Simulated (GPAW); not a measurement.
The O K edge of atom 2 in CSO (R3m), with 1 C at 1.18 Å (terminal, site symmetry 3m), was computed in 2 ways: full core hole (charged cell) and no core hole. Program and functional: GPAW, LDA, Gaussian full width 0.9 eV up to 4 eV, rising linearly to 3.5 eV at 25 eV; cells of 3 and 12 atoms (the run without a hole in the smaller).

Each run is counted from its own lowest empty level or Fermi level and scaled to a mean of 1 over its first 20 eV.

```csv
E (eV),run 1,run 2
-2.00,0.00,0.00
-1.25,0.01,0.03
-0.50,0.96,2.48
0.25,6.49,5.44
1.00,2.38,0.26
1.75,0.30,0.13
2.50,0.54,1.65
3.25,0.75,1.03
4.00,0.61,0.29
4.75,0.73,0.18
5.50,0.75,0.39
6.25,0.46,0.57
7.00,0.42,0.73
7.75,0.64,1.00
8.50,0.71,0.89
9.25,0.70,0.90
10.00,0.73,1.15
10.75,0.81,1.20
11.50,0.98,1.12
12.25,1.14,1.07
13.00,1.08,1.10
13.75,0.98,1.21
14.50,0.99,1.25
15.25,0.99,1.15
16.00,0.90,1.08
16.75,0.80,1.08
17.50,0.77,1.06
18.25,0.79,0.95
19.00,0.83,0.83
19.75,0.83,0.77
20.50,0.83,0.78
21.25,0.82,0.82
22.00,0.82,0.87
22.75,0.81,0.90
23.50,0.79,0.91
24.25,0.77,0.89
25.00,0.75,0.88
25.75,0.78,0.86
26.50,0.84,0.86
27.25,0.91,0.88
28.00,0.97,0.92
28.75,0.98,0.98
29.50,0.94,1.02
30.25,0.85,1.02
31.00,0.75,0.95
31.75,0.65,0.85
```

Question: Which run is which?

Run 1: no core hole (area from −2 to 6 eV 10.2, main maxima 0.3 eV (6.66), 3.5 eV (0.82), 5.1 eV (0.85) and 12.4 eV (1.15)). Run 2: full core hole (charged cell) (area from −2 to 6 eV 9.0, main maxima 0.0 eV (6.45), 2.7 eV (1.83), 10.5 eV (1.21) and 14.3 eV (1.25)). With each curve scaled to its own mean, the area from −2 to 6 eV with the hole is 9.0 against 10.2, and the centre of weight from −1 to 20 eV moves by +0.7 eV (first and strongest maxima below 20 eV: 0.3 eV (6.66), 5.1 eV (0.85) and 12.4 eV (1.15) without the hole, 0.0 eV (6.45), 2.7 eV (1.83) and 14.3 eV (1.25) with it): the weight at the onset falls, probably as the absorber's own filled states drop away from the neighbours' empty ones and mix less with them. The hole also narrows the gap from 4.8 to 1.8 eV by pulling down the level that sets the zero, so features seem to sit higher above it.

What the underlying runs cost (GPAW, LDA, CSO, cutoff 500 eV), all on 4 MPI ranks of Arm Neoverse V2, shared host:

| run | atoms | k-mesh | spectrum's k-mesh | empty bands | core hole | wall time |
| --- | --- | --- | --- | --- | --- | --- |
| SCF | 3 | 6×6×6 | – | – | – | 8.6 s |
| core-level spectrum | 3 | 6×6×6 | 5×5×5 | 48 | – | 22 s |
| core-level spectrum | 12 | 3×3×3 | 4×4×4 | 183 | FCH | 8 min |

[Banner, clock and machine lines of the logs are left out without a mark of their own.]

[Logs are printed without paths, hosts, clocks, repeated set-up lines and the standing remarks that a program may print on its own settings, such as how far it seeks lower states.]

[Hosts, paths, dates, database ids (printed as entryN), source tags and the programs' standing remarks are cut or masked in the printed files.]

[Lists of maxima count a maximum above −3 eV only where it reaches 4 % of the highest in the window and stands out from its surroundings by 2 % of it (1.5 % where it reaches 55 %); shoulders and weaker maxima are passed over, and of the rest the first, up to two pre-edge ones and the few strongest are named.]
